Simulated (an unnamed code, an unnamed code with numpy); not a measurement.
# CdS: band edges, effective masses and transport, part 2 of 2

Wanted: the gap, valleys, effective masses and constant-relaxation-time transport of CdS.

unnamed code; DFT LDA, scalar-relativistic, plane waves, PAW; PAW set soft_1.

So far, gap on the ground-state mesh (eV): step 2 (a first look on a coarse mesh) 0.862; step 3 (relaxation) 0.947; step 5 (band mesh and path) 0.947. The relaxed cell has a = 5.757 Å (conventional setting).

### Step 6. Curvature at the band edges

The curvature is taken from levels at small steps around each extremum, in 13 directions and at two step lengths.

Input file input.yaml:

```yaml
crystal:
  lattice:
    - [0.0, 2.8784341537, 2.8784341537]
    - [2.8784341537, 0.0, 2.8784341537]
    - [2.8784341537, 2.8784341537, 0.0]
  atoms:
    - { symbol: Cd, position: [0.0, 0.0, 0.0] }
    - { symbol: S, position: [0.75, 0.75, 0.75] }
kpoints:
  mp_grid: { grid: [8, 8, 8] }
hamiltonian:
  xc: lda
  pseudopotentials: { kind: paw, paw: { folder: soft_1 }, xc_functional: pbe }
scf:
  occupations: { method: gaussian, width: 0.01 }
  n_extra_bands: 8
output:
  eigenvalues: true
  eigenstates:
    kpoints:
      - [0.0, 0.0, 0.0]
      - [0.0, 0.003664936, 0.003664936]
      - [0.003664936, 0.0, 0.003664936]
      - [0.003664936, 0.003664936, 0.0]
      - [0.002591501, 0.002591501, 0.005183002]
      - [-0.002591501, 0.002591501, 0.0]
      - [0.002591501, 0.005183002, 0.002591501]
      - [-0.002591501, 0.0, 0.002591501]
      [... 98 more points cut here ...]
checkpoint:
  read: start.run
  write: ck
  compress: false
  write_wavefunctions: false
  write_every: 100000
```

Command:

```
> dft run input.yaml --threads 4 --pin off --max-ram 10240MiB --backend cpu --events-out ev --progress --plain --runs-dir out
```

Numbers of over 12 decimals in the logs are rounded to 6 here.

Log:

```text
[...]
Crystal: 2 atoms, lattice volume = 47.698 Å³
Basis set: ecut = 420 eV, 941 PW (Γ)
Bands: 21, of which v1, the nominal top of the filled ones, is band 13 counted from 1 (12 counted from 0)
Symmetry: 24 space group operations
[...]
k-points: 29 of 512 (time reversal used)
[...]
SCF iter   2: F=-8988.701796 eV  HF=-8988.701796 eV  |F-HF|=1.62e-9  |Δ(HF+E_count)|=   2.66e-8  Δρ=1.69e-6  dr2=1.66e-9  ethr=3.68e-12  ⟨swp⟩=5.3  Hψ=2036  notcnv=0
SCF 1 converged in 2 iterations: F = -8988.701796 eV  dr2 = 1.66e-9
[...]
SCF converged after 2 iterations
Free energy (F): -8988.701796 eV
[...]
Internal energy: -8988.701796 eV  (E = F + TS)
E sigma→0 (E₀):  -8988.701796 eV
Fermi energy:    7.673473 eV
[...]
--- Band table (eV; the first three rows and the last of 29) ---
  k-point 0: bands = [... 9 lower, -0.1743, 7.2000, 7.2000, 7.2000, 8.1468, 13.5226, 13.5226, 13.5226, ... 4 higher]
  k-point 1: bands = [... 9 lower, -0.1758, 6.0841, 7.0649, 7.0649, 9.0414, 13.2594, 13.7333, 13.7333, ... 4 higher]
  k-point 2: bands = [... 9 lower, -0.1702, 4.5298, 6.7621, 6.7621, 9.8212, 13.2923, 14.0569, 14.0569, ... 4 higher]
  k-point 28: bands = [... 9 lower, 0.5327, 2.9970, 4.6843, 4.8157, 12.4260, 12.6233, 14.2655, 14.9824, ... 4 higher]
```

Run time: 2.5 s. Hardware: 4 threads of Arm Neoverse V1, shared host; peak memory 0.31 GiB.

This step gave:

```
gap                             : 0.9468 eV
least direct gap at the extrema : 0.9468 eV
```

Principal masses from central differences at 0.008 and 0.03 1/Å; none where several bands meet, where no mass tensor could be fitted or where the gap at the point is too small for a parabola. Band extrema:

```tsv
band	point	k1	k2	k3	valleys in the zone	degeneracy	E - E_VBM (eV)	direct gap there (eV)	m1 (m_e)	m2 (m_e)	m3 (m_e)	DOS mass of one valley (m_e)	conductivity mass (m_e)	non-parabolicity (1/eV)
conduction	Γ	0	0	0	1	1	0.9468	0.9468	0.105	0.105	0.105	0.105	0.105	1
valence	Γ	0	0	0	1	3	0	0.9468	-	-	-	-	-	-
```

Cartesian directions of the cell. Directional masses, by row:

```tsv
band	point	branch from the edge	offset from the edge (eV)	m along 100 (m_e)	m along 010 (m_e)	m along 001 (m_e)	m along 110 (m_e)	m along 101 (m_e)	m along 011 (m_e)	m along 111 (m_e)
conduction	Γ	1	0	0.105	0.105	0.105	0.105	0.105	0.105	0.105
valence	Γ	1	0	0.708	0.708	0.708	3.1	3.1	3.1	1.46
valence	Γ	2	0	0.708	0.708	0.708	0.707	0.707	0.707	1.46
valence	Γ	3	0	0.11	0.11	0.11	0.0983	0.0983	0.0983	0.0949
```

The band alignment (eV, zero at the valence-band maximum):

```tsv
	energy (eV)
conduction Γ	0.95
valence Γ	0.00
valence Γ	0.00
valence Γ	0.00
```

The refined gap is 0.947 eV, within a few meV of the value on the ground-state mesh. The valence top is threefold here, which spin–orbit coupling would split.

### Step 7. Transport from the interpolated bands

Boltzmann transport with one relaxation time: doping only moves the chemical potential, and τ drops out of the Seebeck and Hall coefficients.

This step: DFT LDA, scalar-relativistic, plane waves, PAW; PAW set soft_1 (unnamed code with numpy post-processing).

This step gave:

```
hole density-of-states mass at 300 K     : 2 m_e, all valleys
electron density-of-states mass at 300 K : 0.116 m_e, all valleys; rough where light
gap used                                 : 0.9468 eV
```

Rigid bands, constant relaxation time; rows that the mesh does not resolve are left out; x, y and z agree. Transport, by row, the first 40 of 42 rows:

```tsv
T (K)	doping (cm^-3, + holes)	mu - E_VBM (eV)	S x (uV/K)	sigma/tau x (1/(Ω m s))	kappa_e/tau x (W/(m K s))	S² sigma/tau x (W/(m K² s))	R_H, B along z (cm³/C)	Lorenz number (1e-8 V²/K²)	conductivity mass (m_e)	minority/majority carriers	mean S with tau ~ 1/DOS (uV/K)
300	-1.00e21	2.247	-9.9	5.90e19	4.33e14	5.75e9	-0.00576	2.45	0.478	1.30e-39	3.6
300	-3.00e20	1.743	-13.8	2.72e19	1.97e14	5.18e9	-0.0204	2.41	0.311	1.20e-30	1.2
300	-1.00e20	1.426	-22.3	1.27e19	9.09e13	6.29e9	-0.0619	2.39	0.222	7.80e-25	-8.9
300	-3.00e19	1.201	-41.2	5.05e18	3.56e13	8.58e9	-0.208	2.34	0.167	1.60e-20	-9.2
300	1.00e17	0.1696	798.4	3.49e15	2.01e10	2.23e9	78.2	1.92	0.806	8.80e-13	740.5
300	1.00e18	0.11	600.1	3.50e16	2.01e11	1.26e10	7.81	1.92	0.806	8.70e-15	542.3
300	3.00e18	0.0813	505.7	1.05e17	6.03e11	2.68e10	2.6	1.92	0.806	9.60e-16	448.2
300	1.00e19	0.0494	402.7	3.50e17	2.01e12	5.68e10	0.776	1.91	0.804	8.40e-17	346.3
300	3.00e19	0.0186	310.2	1.06e18	6.06e12	1.02e11	0.255	1.91	0.8	8.50e-18	256.9
300	1.00e20	-0.0202	212.6	3.58e18	2.05e13	1.62e11	0.0731	1.91	0.788	5.70e-19	168.9
300	3.00e20	-0.0691	130	1.10e19	6.52e13	1.86e11	0.0227	1.98	0.77	2.90e-20	100.6
300	1.00e21	-0.1651	61.5	3.57e19	2.43e14	1.35e11	0.00634	2.27	0.79	2.10e-22	39
600	-3.00e20	1.737	-28.6	2.69e19	3.89e14	2.20e10	-0.0205	2.42	0.315	1.90e-15	1.8
600	-1.00e20	1.417	-45.1	1.24e19	1.76e14	2.53e10	-0.0627	2.36	0.227	2.70e-12	-12
600	-3.00e19	1.188	-81.2	4.86e18	6.45e13	3.21e10	-0.211	2.21	0.174	7.50e-10	-25.6
600	-1.00e19	1.057	-138.1	1.87e18	2.27e13	3.56e10	-0.634	2.03	0.151	2.80e-8	-74.1
600	-3.00e18	0.9621	-223	6.00e17	6.85e12	2.98e10	-2.12	1.9	0.141	6.00e-7	-161.3
600	-1.00e18	0.8948	-311.3	2.04e17	2.28e12	1.98e10	-6.36	1.86	0.138	6.60e-6	-250.5
600	-1.00e17	0.7708	-506.3	2.07e16	2.34e11	5.30e9	-63.6	1.89	0.136	7.20e-4	-446.2
600	1.00e17	0.397	875.2	3.59e15	7.51e10	2.75e9	66.3	3.49	0.786	7.30e-4	335.5
600	1.00e18	0.2779	685.3	3.57e16	3.86e11	1.68e10	6.84	1.8	0.789	7.30e-6	632
600	3.00e18	0.2209	590.8	1.07e17	1.15e12	3.74e10	2.28	1.79	0.789	8.10e-7	543.2
600	1.00e19	0.1581	487.2	3.57e17	3.83e12	8.48e10	0.683	1.79	0.789	7.20e-8	440.6
600	3.00e19	0.0998	393.1	1.07e18	1.15e13	1.66e11	0.227	1.79	0.789	7.80e-9	347.2
600	1.00e20	0.0321	291.1	3.58e18	3.90e13	3.03e11	0.0672	1.82	0.788	6.30e-10	247.5
600	3.00e20	-0.0398	201.3	1.07e19	1.21e14	4.35e11	0.0218	1.88	0.788	5.20e-11	161.9
600	1.00e21	-0.1519	115.4	3.49e19	4.37e14	4.66e11	0.00617	2.08	0.806	1.80e-12	80.7
900	-3.00e20	1.726	-42.9	2.65e19	5.68e14	4.88e10	-0.0207	2.38	0.319	3.00e-10	0.1
900	-1.00e20	1.403	-67.8	1.21e19	2.49e14	5.56e10	-0.0635	2.29	0.233	5.80e-8	-18.8
900	-3.00e19	1.166	-117.7	4.62e18	8.72e13	6.40e10	-0.214	2.1	0.183	4.10e-6	-49.9
900	-1.00e19	1.022	-186.5	1.73e18	3.04e13	6.02e10	-0.643	1.95	0.163	7.80e-5	-113.5
900	-3.00e18	0.9035	-278.3	5.47e17	9.47e12	4.24e10	-2.14	1.92	0.155	0.0012	-206.4
900	-1.00e18	0.8115	-365.5	1.88e17	3.94e12	2.51e10	-6.34	2.33	0.152	0.012	-297.1
900	-1.00e17	0.6709	-411.4	3.46e16	5.21e12	5.86e9	-31.7	16.7	-	0.42	-448.2
900	1.00e17	0.6033	-135.9	1.96e16	8.58e12	3.61e8	-38.9	48.7	-	0.42	-516.8
900	1.00e18	0.466	644.9	3.78e16	4.90e12	1.57e10	3.65	14.4	0.754	0.012	-440.4
900	3.00e18	0.3815	630.7	1.06e17	3.25e12	4.22e10	2.02	3.4	0.797	0.0014	127.5
900	1.00e19	0.2878	537.1	3.51e17	6.17e12	1.01e11	0.638	1.95	0.803	1.20e-4	431.3
900	3.00e19	0.2013	443.6	1.05e18	1.73e13	2.07e11	0.213	1.83	0.804	1.40e-5	389.7
900	1.00e20	0.1036	341	3.50e18	5.77e13	4.07e11	0.0636	1.83	0.805	1.20e-6	293.8
```

Mean of the diagonal. Seebeck coefficient against p-type doping:

```tsv
p-type doping (cm^-3)	300 K (μV/K)	600 K (μV/K)	900 K (μV/K)
1.0e17	798	875	-136
1.0e18	600	685	645
3.0e18	506	591	631
1.0e19	403	487	537
3.0e19	310	393	444
1.0e20	213	291	341
3.0e20	130	201	250
1.0e21	61.5	115	157
```

The density of states by energy, zero at the valence-band maximum; read off at these points:

```tsv
energy (eV)	density of states (states/eV/cell)
-1.50	1.97
-1.40	2.06
-1.30	1.89
-1.20	1.95
-1.10	2.01
-1.00	1.95
-0.90	1.95
-0.86	2.11
-0.80	1.72
-0.70	1.40
-0.60	1.14
-0.50	0.955
-0.40	0.793
-0.30	0.635
-0.20	0.48
-0.10	0.301
0.00	0.03
0.10	0
0.20	0
0.30	0
0.40	0
0.50	0
0.60	0
0.70	0
0.80	0
0.90	0
1.00	0.003
1.10	0.007
1.20	0.012
1.30	0.012
1.40	0.0170
1.50	0.023
1.60	0.025
1.70	0.0300
1.80	0.037
1.90	0.0650
2.00	0.059
2.10	0.063
2.20	0.09
2.30	0.0990
2.40	0.0860
```

The hot, lightly doped rows show conduction by both carriers. Its onset is set by the gap, which a semilocal level does not get right.

Settings: bands on 16×16×16 points, 940 star functions (5 a point), sums on 99×99×99; no shift of the gap.

The thermal density-of-states mass of electrons, 0.12 mₑ, agrees with 0.10 mₑ from the curvature and the valley count.

### Step 8. What came out

```json
{"gap": "0.947 eV, direct", "valence-band maximum": "Γ", "conduction-band minimum": "Γ", "electron masses (mₑ)": "0.105, 0.105, 0.105", "hole masses along [100], from the top branch down (mₑ)": "0.708, 0.708, 0.11", "hole masses along [111], from the top branch down (mₑ)": "1.46, 1.46, 0.0949", "Seebeck coefficient at 300 K, p-type 1e19 cm⁻³ (x, y, z)": "403, 403, 403 µV/K"}
```

What this shows: CdS has a direct gap of 0.95 eV at this level, from Γ to Γ, with conductivity masses of 0.10 mₑ (from the curvature) for electrons and 0.81 mₑ (thermal average) for holes. The conduction valley is nearly isotropic. The valence top is 3-fold degenerate, so holes have several branches whose masses depend on direction. Spin–orbit coupling, left out here, would split a branch off, which lowers the hole density of states and the p-type Seebeck coefficient. At 1e20 cm⁻³ and 300 K the power factor over τ is larger for holes, by a factor of 26; equal relaxation times are assumed, which favours heavy bands. At low doping and high temperature, carriers excited across this gap cut the Seebeck coefficient and raise the Lorenz number. In a two-band k·p picture mₑ/m* = 1 + E_P/E_g, which gives a Kane energy of 8 eV: the mass scales with the gap, so a level that opens the gap makes the electrons heavier. Between 1e17 and 1e18 cm⁻³ the Seebeck coefficient of holes falls by 198 µV/K, the (k/e) ln 10 = 198 µV/K a decade of a non-degenerate gas. Semilocal functionals usually give gaps that are too small, and light masses that are too light along with them. Spin–orbit coupling is left out, which can shift and split bands of the heavier elements. The PAW files were made for PBE, whichever functional acts on the valence electrons.

[Launcher and loader lines and one remark on files are left out of these logs.]

[Logs are printed without paths, hosts, clocks, repeated set-up lines and the standing remarks that a program may print on its own settings, such as how far it seeks lower states.]

[Hosts, paths, dates, database ids (printed as entryN), source tags and the programs' standing remarks are cut or masked in the printed files.]
